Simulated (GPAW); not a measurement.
# O K-edge XANES of ZrPbO3 (Pm-3m)

What does one-electron theory with a core hole give for the O K edge of ZrPbO3 (Pm-3m)?

Calculated with GPAW 26.7.0; X-ray absorption from dipole matrix elements to empty bands, plane-wave PAW LDA, without spin-orbit coupling.

## 1. The structure

The structure is cubic, space group Pm-3m (No. 221). Conventional cell: a = 4.209 Å, b = 4.209 Å, c = 4.209 Å, α = 90.00°, β = 90.00°, γ = 90.00°. Pb has 12 O at 2.98 Å nearest. Zr has 6 O at 2.10 Å nearest. O has 2 Zr at 2.10 Å nearest. Farther neighbours and most contacts between anions are not listed.

As a file:

```xyz
5
Lattice="4.2089 0.0000 0.0000 0.0000 4.2089 0.0000 0.0000 0.0000 4.2089" Properties=species:S:1:pos:R:3 pbc="T T T"
Pb    2.1045    2.1045    2.1045
Zr    0.0000    0.0000    0.0000
O     0.0000    2.1045    0.0000
O     0.0000    0.0000    2.1045
O     2.1045    0.0000    0.0000
```

## 2. The field without a hole

A plain self-consistent run shows whether there is a gap, which decides the set-up of the core-hole run.

Contents of scf.py:

```python
import numpy as np
from ase import Atoms
from ase.parallel import parprint, paropen
from gpaw import GPAW, PW, FermiDirac, Mixer, MixerDif, setup_paths
from gpaw.test import gen
setup_paths.insert(0, '.')
gen('O', name='nch1s', xcname='LDA', corehole=(1, 0, 0), write_xml=True)
from gpaw.mpi import world
world.barrier()

atoms = Atoms('PbZrO3',
    cell=[[4.208933, 0, 0],
     [0, 4.208933, 0],
     [0, 0, 4.208933]],
    scaled_positions=[[0.5, 0.5, 0.5],
     [0, 0, 0],
     [0, 0.5, 0],
     [0, 0, 0.5],
     [0.5, 0, 0]],
    pbc=True)
atoms.calc = calc = GPAW(legacy_gpaw=True, mode=PW(500), xc='LDA', setups={2: 'nch1s'},
    kpts={'size': (6, 6, 6), 'gamma': True}, occupations=FermiDirac(0.05),
    charge=0, mixer=Mixer(0.1, 5, 50), maxiter=150,
    convergence={'density': 0.0001}, txt='scf.txt')
energy = atoms.get_potential_energy() + calc.get_reference_energy()
ef = calc.get_fermi_level()
out = dict(energy=energy, fermi=ef, forces=atoms.get_forces().tolist())
parprint(f'all-electron energy {energy:.4f} eV, Fermi level {ef:.4f} eV')
ev = np.array([[calc.get_eigenvalues(k, s) for k in range(len(calc.get_ibz_k_points()))] for s in range(calc.get_number_of_spins())])
out['homo'], out['lumo'], out['counts'] = ev[ev < ef].max(), ev[ev > ef].min(), sorted(set((ev < ef).sum((0, 2)).tolist()))
out['filled'] = (ev[:, 0] < ef).sum(1).tolist()
import json
with paropen('out.json', 'w') as f:
    json.dump(out, f)
```

Run with:

```bash
> OMP_NUM_THREADS=1 mpirun -n 4 gpaw python scf.py
```

Numbers of over 12 decimals in the logs are rounded to 6 here.

The program printed:

```text
Input parameters:
  convergence: {density: 0.0001}
  kpts: {gamma: True,
         size: (6, 6, 6)}
  maxiter: 150
  mixer: {backend: pulay,
          beta: 0.1,
          method: separate,
          nmaxold: 5,
          weight: 50}
  mode: {ecut: 500.0,
         name: pw}
  occupations: {fixmagmom: False,
                name: fermi-dirac,
                width: 0.05}
  setups: {2: nch1s}

Initialize ...

[... PAW data sets ...]

Reference energy: -670841.220531  # eV

Spin-paired calculation

[... convergence settings ...]
Symmetries present (total): 16
  [... symmetry matrices ...]

216 k-points: 6 x 6 x 6 Monkhorst-Pack grid + [1/12,1/12,1/12]
40 k-points in the irreducible part of the Brillouin zone
       k-points in crystal coordinates                weights
   0:     0.00000000    0.00000000    0.00000000          1/216
   1:     0.00000000    0.16666667    0.00000000          2/216
   2:     0.00000000    0.33333333    0.00000000          2/216
   3:     0.00000000    0.50000000    0.00000000          1/216
   4:     0.16666667    0.00000000    0.00000000          4/216
   5:     0.16666667    0.00000000    0.16666667          4/216
   6:     0.16666667    0.16666667    0.00000000          8/216
   7:     0.16666667    0.16666667    0.16666667          8/216
   8:     0.16666667    0.33333333    0.00000000          8/216
   9:     0.16666667    0.33333333    0.16666667          8/216
          ...
  39:     0.50000000    0.50000000    0.50000000          1/216

Wave functions: Plane wave expansion
  Cutoff energy: 500.000 eV
  Number of coefficients (min, max): 1863, 1924
  Pulay-stress correction: 0.000000 eV/Ang^3 (de/decut=0.000000)
  Using FFTW library
  Wavefunction extrapolation:
    Improved wavefunction reuse through dual PAW basis

Occupation numbers: Fermi-Dirac:
  width: 0.0500  # eV

Eigensolver
   Davidson(niter=2)

Densities:
  Coarse grid: 24*24*24 grid
  Fine grid: 48*48*48 grid
  Total Charge: 0.000000

Density mixing:
  Method: separate
  Backend: pulay
  Linear mixing parameter: 0.1
  old densities: 5
  Width of damping distribution: 1.1
  Damping of long wavelength oscillations: 50

[... Hamiltonian set-up ...]
Number of atoms: 5
Number of atomic orbitals: 34
Number of bands in calculation: 31
Number of valence electrons: 44
Bands to converge: occupied

... initialized

Initializing position-dependent things.

Density initialized from atomic densities
Creating initial wave functions:
  31 bands from LCAO basis set

Positions:
   0 Pb     2.104467    2.104467    2.104467    ( 0.0000,  0.0000,  0.0000)
   1 Zr     0.000000    0.000000    0.000000    ( 0.0000,  0.0000,  0.0000)
   2 O      0.000000    2.104467    0.000000    ( 0.0000,  0.0000,  0.0000)
   3 O      0.000000    0.000000    2.104467    ( 0.0000,  0.0000,  0.0000)
   4 O      2.104467    0.000000    0.000000    ( 0.0000,  0.0000,  0.0000)

Unit cell:
           periodic     x           y           z      points  spacing
  1. axis:    yes    4.208933    0.000000    0.000000    24     0.1754
  2. axis:    yes    0.000000    4.208933    0.000000    24     0.1754
  3. axis:    yes    0.000000    0.000000    4.208933    24     0.1754

  Lengths:   4.208933   4.208933   4.208933
  Angles:   90.000000  90.000000  90.000000

Effective grid spacing dv^(1/3) = 0.1754

iter:   1   -47.881817
iter:   2   -44.619175   -0.68  -0.92
iter:   3   -41.916419   -0.38  -1.04
iter:   4   -41.933601   -1.75  -1.38
iter:   5   -41.683750   -1.57  -1.46
iter:   6   -41.663503   -2.06  -2.20
iter:   7   -41.660919   -2.65  -2.19
iter:   8   -41.655983c  -3.06  -2.54
iter:   9   -41.654214c  -3.93  -2.69
iter:  10   -41.654201c  -5.05  -3.36
iter:  11   -41.654186c  -6.21  -3.83
iter:  12   -41.654185c  -7.02  -3.90
iter:  13   -41.654186c  -6.94  -3.99
iter:  14   -41.654184c  -7.80c -4.46c

Converged after 14 iterations.

Dipole moment: (-0.000000, -0.000000, -0.000000) |e|*Ang

Energy contributions relative to reference atoms: (reference = -670841.220531)

Kinetic:        +19.537017
Potential:      -26.362747
External:        +0.000000
XC:             -34.929495
Entropy (-ST):   -0.000000
Local:           +0.101040
SIC:             +0.000000
--------------------------
Free energy:    -41.654184
Extrapolated:   -41.654184

Showing only first 2 kpts
 Kpt  Band  Eigenvalues  Occupancy
  0    20      4.95579    2.00000
  0    21      4.95579    2.00000
  0    22      8.92488    0.00000
  0    23      8.92488    0.00000

  1    20      4.89742    2.00000
  1    21      4.89742    2.00000
  1    22      8.93648    0.00000
  1    23      9.41313    0.00000

Fermi level: 6.54174

Gap: 2.146 eV
Transition (v -> c):
  (s=0, k=31, n=21, [0.50, 0.17, 0.50]) -> (s=0, k=24, n=22, [0.50, 0.00, 0.00])
Direct/indirect transitions are different
Direct gap: 2.277 eV
Transition at: (s=0, k=3, n=21, [0.00, 0.50, 0.00])

Forces in eV/Ang:
  0 Pb    0.00000    0.00000    0.00000
  1 Zr    0.00000    0.00000    0.00000
  2 O     0.00000    0.00000    0.00000
  3 O     0.00000    0.00000    0.00000
  4 O     0.00000    0.00000    0.00000
Scalar-relativistic atomic LDA calculation for O (Oxygen, Z=8)
Core hole in 1s state (1s occupation: 2.0)
300 radial gridpoints.
|------------------------------------------------|
|------------------------------------------------|
[... the atom generator's iteration count ...]

Energy contributions:
-------------------------
Kinetic:      +74.266897
XC:            -7.772280
Potential:   -141.018865
-------------------------
Total:        -74.524248

state      eigenvalue         ekin         rmax
-----------------------------------------------
1s^2.0 :   -18.772897    28.821965        0.130
2s^2.0 :    -0.872866     3.204810        0.874
2p^4.0 :    -0.337925     2.553337        0.813
-----------------------------------------------
(units: Bohr and Hartree)

Generating PAW setup
Kinetic energy of the core from tauc = 57.689706
Cutoffs:
rc(s)=1.300
rc(p)=1.130
rc(d)=1.170
rc(vbar)=1.300
rc(comp)=1.260
rc(nct)=1.300

Kinetic energy of the core states: 57.643930
Charge: 0.0
Core electrons: 2.0
Valence electrons: 6.0
Pseudo-core charge: 0.000776
Shape function alpha=6.299
Pseudo-electron charge 5.666261
state    eigenvalue         norm
--------------------------------
2s(2) :    -0.872866     1.079797
*s    :     0.127134
2p(4) :    -0.337925     0.876472
*p    :     0.662075
*d    :     0.000000
--------------------------------

Diagonalizing with gridspacing h=0.050

state   all-electron     PAW
-------------------------------
2s:      -0.872866    -0.873954
2p:      -0.337925    -0.341740
*d:                    0.050276
*f:                    0.077289
-------------------------------
all-electron energy -670882.8747 eV, Fermi level 6.5417 eV
```

The job ended after 12 s (4 MPI ranks of Arm Neoverse V2, shared host; peak memory 0.23 GiB; 46 s of CPU time).

The mesh shows a gap of 2.15 eV, so the hole is first treated in a charged cell, without the excited electron.

## 3. Spectrum without a core hole, O atom 3

This cheap baseline ignores the attraction of the hole: it shows the absorber's empty states as they are in the ground state. The data set with a hole of occupation 0 only carries the core orbital.

The absorber has 2 Zr at 2.10 Å (linear, site symmetry 4/mmm).

Contents of xas.py:

```python
import numpy as np
from ase import Atoms
from ase.parallel import parprint, paropen
from gpaw import GPAW, PW, FermiDirac, Mixer, MixerDif, setup_paths
from gpaw.test import gen
setup_paths.insert(0, '.')
gen('O', name='nch1s', xcname='LDA', corehole=(1, 0, 0), write_xml=True)
from gpaw.mpi import world
world.barrier()

atoms = Atoms('PbZrO3',
    cell=[[4.208933, 0, 0],
     [0, 4.208933, 0],
     [0, 0, 4.208933]],
    scaled_positions=[[0.5, 0.5, 0.5],
     [0, 0, 0],
     [0, 0.5, 0],
     [0, 0, 0.5],
     [0.5, 0, 0]],
    pbc=True)
atoms.calc = calc = GPAW(legacy_gpaw=True, mode=PW(500), xc='LDA', setups={2: 'nch1s'},
    kpts={'size': (6, 6, 6), 'gamma': True}, occupations=FermiDirac(0.02),
    charge=0, mixer=Mixer(0.1, 5, 50), maxiter=150,
    convergence={'density': 0.0001}, txt='scf.txt')
energy = atoms.get_potential_energy() + calc.get_reference_energy()
ef = calc.get_fermi_level()
out = dict(energy=energy, fermi=ef, forces=atoms.get_forces().tolist())
parprint(f'all-electron energy {energy:.4f} eV, Fermi level {ef:.4f} eV')
ev = np.array([[calc.get_eigenvalues(k, s) for k in range(len(calc.get_ibz_k_points()))] for s in range(calc.get_number_of_spins())])
out['homo'], out['lumo'], out['counts'] = ev[ev < ef].max(), ev[ev > ef].min(), sorted(set((ev < ef).sum((0, 2)).tolist()))
out['filled'] = (ev[:, 0] < ef).sum(1).tolist()

from ase.units import Ha
from gpaw.xas import dipole_matrix_elements
nb = int(calc.get_number_of_electrons() / 2) + 53
top, nb = nb, nb + 8 + nb // 12
nscf = calc.fixed_density(kpts={'size': (4, 4, 4), 'gamma': True}, nbands=nb,
    convergence={'bands': top, 'eigenstates': 1e-5}, maxiter=60, txt='nscf.txt')
cell = atoms.cell.array
ops = [cell.T @ U.T @ np.linalg.inv(cell.T) for U in nscf.wfs.kd.symmetry.op_scc]
filled = [22]  # bands filled in the ground state, by spin
E = np.arange(-25, 34, 0.1)
fwhm = np.interp(E, [4, 25], [0.9, 3.5])
Y, X, zero, highest = 0, 0, 1e9, 1e9
for spin in range(nscf.get_number_of_spins()):
    wfs = nscf.wfs
    A = dipole_matrix_elements(wfs.setups[2])
    eps = np.zeros((wfs.kd.nibzkpts, nb))
    d = np.zeros((3, A.shape[1], wfs.kd.nibzkpts, nb), complex)
    for kpt in wfs.kpt_u:
        if kpt.s == spin and 2 in kpt.P_ani:
            eps[kpt.k] = kpt.eps_n * Ha
            d[:, :, kpt.k] = (kpt.weight * wfs.nspins / 2) ** 0.5 * np.inner(A, kpt.P_ani[2])
    world.sum(eps)
    world.sum(d)
    T = np.einsum('amkn,bmkn->abkn', d, d.conj()).real
    T = sum(np.einsum('ai,ijkn,bj->abkn', R, T, R) for R in ops) / len(ops)
    empty = np.ones_like(eps, bool) & (np.arange(nb) >= filled[spin])
    zero, highest = min(zero, eps[empty].min()), min(highest, eps[:, top - 1].min())
    lines = [(eps, T, empty)] if spin == 0 else lines + [(eps, T, empty)]
for eps, T, empty in lines:
    f = np.einsum('aakn->akn', T).reshape(3, -1)
    x = eps.ravel() - zero
    w = np.interp(x, E, fwhm) / 2.35482
    g = np.exp(-0.5 * ((E[:, None] - x) / w) ** 2) / (w * (2 * np.pi) ** 0.5)
    Y = Y + (f * empty.ravel()) @ g.T
    X = X + (f * ~empty.ravel()) @ g.T
out.update(E=E.round(2).tolist(), xas=Y.tolist(), xes=X.tolist(), zero=zero, valid=highest - zero, nk=len(eps), nb=nb)
for i in range(0, len(E), 10):
    parprint(f'{E[i]:7.2f}', *(f'{v:10.3e}' for v in Y[:, i]))
import json
with paropen('out.json', 'w') as f:
    json.dump(out, f)
```

Run with:

```bash
> OMP_NUM_THREADS=1 mpirun -n 4 gpaw python xas.py
```

The program printed:

```text
Input parameters:
  convergence: {density: 0.0001}
  kpts: {gamma: True,
         size: (6, 6, 6)}
  maxiter: 150
  mixer: {backend: pulay,
          beta: 0.1,
          method: separate,
          nmaxold: 5,
          weight: 50}
  mode: {ecut: 500.0,
         name: pw}
  occupations: {fixmagmom: False,
                name: fermi-dirac,
                width: 0.02}
  setups: {2: nch1s}

Initialize ...

[...]
*p    :     0.662075
*d    :     0.000000
--------------------------------

Diagonalizing with gridspacing h=0.050

state   all-electron     PAW
-------------------------------
2s:      -0.872866    -0.873954
2p:      -0.337925    -0.341740
*d:                    0.050276
*f:                    0.077289
-------------------------------
all-electron energy -670882.8747 eV, Fermi level 5.9125 eV
[...]
32.00  7.639e-05  1.379e-04  7.639e-05
  33.00  7.040e-05  1.266e-04  7.040e-05
[key lines of the parts left out:]
Converged after 14 iterations.
Dipole moment: (-0.000000, -0.000000, -0.000000) |e|*Ang
Free energy:    -41.654184
Fermi level: 5.91251
```

Run time: 22 s. Hardware: 4 MPI ranks; peak memory 0.28 GiB.

The O K spectrum, O atom 3, no core hole (energy from the lowest empty level; intensity scaled to a mean of 1 over the first 20 eV):

```tsv
E (eV)	intensity
-2.0	0.00
-1.5	0.00
-1.0	0.00
-0.5	0.00
0.0	0.01
0.5	0.11
1.0	0.47
1.5	0.95
2.0	1.89
2.5	2.61
3.0	2.41
3.5	2.06
4.0	1.64
4.5	0.97
5.0	0.32
5.5	0.14
6.0	0.16
6.5	0.27
7.0	0.59
7.5	0.87
8.0	0.91
8.5	0.98
9.0	1.15
9.5	1.37
10.0	1.58
10.5	1.65
11.0	1.59
11.5	1.42
12.0	1.18
12.5	0.90
13.0	0.69
13.5	0.58
14.0	0.57
14.5	0.64
15.0	0.76
15.5	0.92
16.0	1.09
16.5	1.19
17.0	1.19
17.5	1.09
18.0	0.92
18.5	0.74
19.0	0.58
19.5	0.46
20.0	0.38
20.5	0.34
21.0	0.33
21.5	0.33
22.0	0.35
22.5	0.37
23.0	0.40
23.5	0.42
24.0	0.44
24.5	0.45
25.0	0.46
25.5	0.47
26.0	0.48
26.5	0.51
27.0	0.54
27.5	0.59
28.0	0.66
28.5	0.73
29.0	0.81
29.5	0.89
30.0	0.97
30.5	1.03
31.0	1.06
31.5	1.07
32.0	1.06
```

Main maxima below 24 eV (height): 2.5 eV (2.61), 10.5 eV (1.65) and 16.8 eV (1.21). A K edge sees empty p states; the first features are O p mixed into the empty d states of the Zr neighbours, and the broad ones above probably into the cations' higher empty bands.

The same matrix elements for filled bands give the O K emission of O atom 3 (ground-state approximation; energy from the lowest empty level, largest value 1):

```tsv
E (eV)	emission
-24.00	0.00
-23.25	0.00
-22.50	0.00
-21.75	0.00
-21.00	0.00
-20.25	0.00
-19.50	0.00
-18.75	0.00
-18.00	0.00
-17.25	0.00
-16.50	0.00
-15.75	0.00
-15.00	0.00
-14.25	0.00
-13.50	0.00
-12.75	0.00
-12.00	0.00
-11.25	0.00
-10.50	0.00
-9.75	0.01
-9.00	0.02
-8.25	0.00
-7.50	0.00
-6.75	0.03
-6.00	0.28
-5.25	0.37
-4.50	0.75
-3.75	0.53
-3.00	0.92
-2.25	0.51
-1.50	0.03
-0.75	0.00
0.00	0.00
0.75	0.00
1.50	0.00
2.25	0.00
3.00	0.00
```

Emission maxima: -4.4 eV (0.75) and -2.8 eV (1.00).

## 4. Reference energy of the supercell

The photon energy needs a difference of total energies, so the cell and mesh of the coming hole run are first run without a hole.

Edit scf.py of step 2 so:

```diff
@@ -10,14 +10,29 @@
 
-atoms = Atoms('PbZrO3',
-    cell=[[4.208933, 0, 0],
-     [0, 4.208933, 0],
-     [0, 0, 4.208933]],
-    scaled_positions=[[0.5, 0.5, 0.5],
+atoms = Atoms('Pb4Zr4O12',
+    cell=[[4.208933, 4.208933, 4.208933],
+     [-4.208933, 4.208933, -4.208933],
+     [-4.208933, -4.208933, 4.208933]],
+    scaled_positions=[[0.5, 0, 0],
+     [0.5, 0.5, 0.5],
+     [0, 0, 0.5],
+     [0, 0.5, 0],
      [0, 0, 0],
-     [0, 0.5, 0],
-     [0, 0, 0.5],
-     [0.5, 0, 0]],
+     [0, 0.5, 0.5],
+     [0.5, 0, 0.5],
+     [0.5, 0.5, 0],
+     [0.25, 0.25, 0],
+     [0.25, 0.75, 0.5],
+     [0.75, 0.25, 0.5],
+     [0.75, 0.75, 0],
+     [0.25, 0, 0.25],
+     [0.25, 0.5, 0.75],
+     [0.75, 0, 0.75],
+     [0.75, 0.5, 0.25],
+     [0, 0.75, 0.75],
+     [0, 0.25, 0.25],
+     [0.5, 0.75, 0.25],
+     [0.5, 0.25, 0.75]],
     pbc=True)
-atoms.calc = calc = GPAW(legacy_gpaw=True, mode=PW(500), xc='LDA', setups={2: 'nch1s'},
-    kpts={'size': (6, 6, 6), 'gamma': True}, occupations=FermiDirac(0.05),
+atoms.calc = calc = GPAW(legacy_gpaw=True, mode=PW(500), xc='LDA', setups={8: 'nch1s'},
+    kpts={'size': (3, 3, 3), 'gamma': True}, occupations=FermiDirac(0.02),
     charge=0, mixer=Mixer(0.1, 5, 50), maxiter=150,
```

Run with:

```bash
> OMP_NUM_THREADS=1 mpirun -n 4 gpaw python scf.py
```

The program printed:

```text
Input parameters:
  convergence: {density: 0.0001}
  kpts: {gamma: True,
         size: (3, 3, 3)}
  maxiter: 150
  mixer: {backend: pulay,
          beta: 0.1,
          method: separate,
          nmaxold: 5,
          weight: 50}
  mode: {ecut: 500.0,
         name: pw}
  occupations: {fixmagmom: False,
                name: fermi-dirac,
                width: 0.02}
  setups: {8: nch1s}

Initialize ...

[...]
2s(2) :    -0.872866     1.079797
*s    :     0.127134
2p(4) :    -0.337925     0.876472
*p    :     0.662075
*d    :     0.000000
--------------------------------

Diagonalizing with gridspacing h=0.050

state   all-electron     PAW
-------------------------------
2s:      -0.872866    -0.873954
2p:      -0.337925    -0.341740
*d:                    0.050276
*f:                    0.077289
-------------------------------
all-electron energy -2683531.5032 eV, Fermi level 5.9455 eV
[key lines of the parts left out:]
Converged after 20 iterations.
Dipole moment: (0.000000, 0.000004, 0.000000) |e|*Ang
Free energy:   -166.621057
Fermi level: 5.94548
```

Run time: 55 s. Hardware: 4 MPI ranks; peak memory 0.34 GiB.

Reference energy: -2683531.503 eV with the cores included.

(Part 1 of 3 ends here.)

[Banner, clock and machine lines of the logs are left out without a mark of their own.]

[Logs are printed without paths, hosts, clocks, repeated set-up lines and the standing remarks that a program may print on its own settings, such as how far it seeks lower states.]

[Hosts, paths, dates, database ids (printed as entryN), source tags and the programs' standing remarks are cut or masked in the printed files.]

[Lists of maxima count a maximum above −3 eV only where it reaches 4 % of the highest in the window and stands out from its surroundings by 2 % of it (1.5 % where it reaches 55 %); shoulders and weaker maxima are passed over, and of the rest the first, up to two pre-edge ones and the few strongest are named.]
